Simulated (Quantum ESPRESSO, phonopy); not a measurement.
# KI: gap against volume, fitted and tested on a withheld row

System: KI, 1 K and 1 I in the cell, space group Fm-3m. From the study “KI (Fm-3m): phonons against volume”.

Method: DFT PBE, scalar-relativistic, plane waves, GBRV ultrasoft pseudopotentials (Quantum ESPRESSO 7.5). Settings shared by all rows: cutoff 40 Ry. The printed pressures lie 0.45 GPa below −dE/dV of the same runs on average, in a series that spans 1.1 GPa: energy and stress disagree, as they do when the basis is incomplete, so the pressures are not converged, and volume, bulk modulus and expansion from the fit are rough. The supercell is 8.4 Å across at its narrowest and was not tested against a larger one: only its own wavevectors are exact, and acoustic branches between them, with the entropy at low temperature, can be off.

The table, with one value held back:

```
volume (Å³/atom)  gap (eV)
          43.565     3.991
          44.454     3.944
          45.343         ?
          46.232     3.856
          47.121     3.815
          48.232     3.766
```

Choose a law, fit it, and give the withheld gap (volume = 45.343 Å³/atom).

**Law.** While the same band edges bound the gap, it moves smoothly with the deformation; a parabola in u = ln(V/46.232) holds the slope and its change. In symbols, E_g = c0 + c1 u + c2 u², with gap in eV.

**Fit.** Least squares on 5 rows gives c0 = 3.85606, c1 = -2.18633 and c2 = 1.42656.

| volume (Å³/atom) | u | computed | fit | computed − fit |
| --- | --- | --- | --- | --- |
| 43.565 | -0.059418 | 3.991 | 3.9910 | 0.0000 |
| 44.454 | -0.039217 | 3.944 | 3.9440 | 0.0000 |
| 46.232 | 0 | 3.856 | 3.8561 | -0.0001 |
| 47.121 | 0.019047 | 3.815 | 3.8149 | 0.0001 |
| 48.232 | 0.042351 | 3.766 | 3.7660 | 0.0000 |

The slope at u = 0 is -2.19 eV per unit of ln V, the volume deformation potential of the gap.

**Prediction.** At volume = 45.343 Å³/atom, u = -0.019416, so the law predicts 3.8990 eV. The computed value is 3.899 eV, within one unit of its last digit of the prediction. The row lies between fitted rows, so this is an interpolation. The miss is of the size of the rounding of the printed values.

Measured cost of this study's runs, whether or not they are used above (PBE, KI, cutoff 40 Ry), on shared hosts:

| program | run | atoms | k-mesh | supercell | hardware | runs | wall time |
| --- | --- | --- | --- | --- | --- | --- | --- |
| Quantum ESPRESSO's pw.x | SCF | 2 | 4×4×4 | – | 8 MPI ranks of Intel Xeon Platinum 8488C (Sapphire Rapids) | 1 | 4.4 s |
| Quantum ESPRESSO's pw.x | cell relaxation | 2 | 6×6×6 | – | 8 MPI ranks of Intel Xeon Platinum 8488C (Sapphire Rapids) | 1 | 29 s |
| Quantum ESPRESSO's pw.x | SCF | 2 | 6×6×6 | – | 8 MPI ranks of Intel Xeon Platinum 8488C (Sapphire Rapids) | 6 | 7.1 to 11 s each |
| Quantum ESPRESSO's ph.x | phonons by linear response | 2 | 6×6×6 | – | 8 MPI ranks of Intel Xeon Platinum 8488C (Sapphire Rapids) | 6 | 82 s to 1.7 min each |
| Quantum ESPRESSO's pw.x | SCF | 16 in the unit cell | 2×2×2 | 2×2×2 | 4 MPI ranks of Intel Xeon Platinum 8488C (Sapphire Rapids) | 7 | 4.2 to 5 min each |

Each time is that of one step. Some steps read the files of earlier runs, which need not all be listed here.

[Logs are printed without paths, hosts, clocks, repeated set-up lines and the standing remarks that a program may print on its own settings, such as how far it seeks lower states.]

[Hosts, paths, dates, database ids (printed as entryN), source tags and the programs' standing remarks are cut or masked in the printed files.]

[A step with changed settings may run another functional than the one named; its input shows which.]
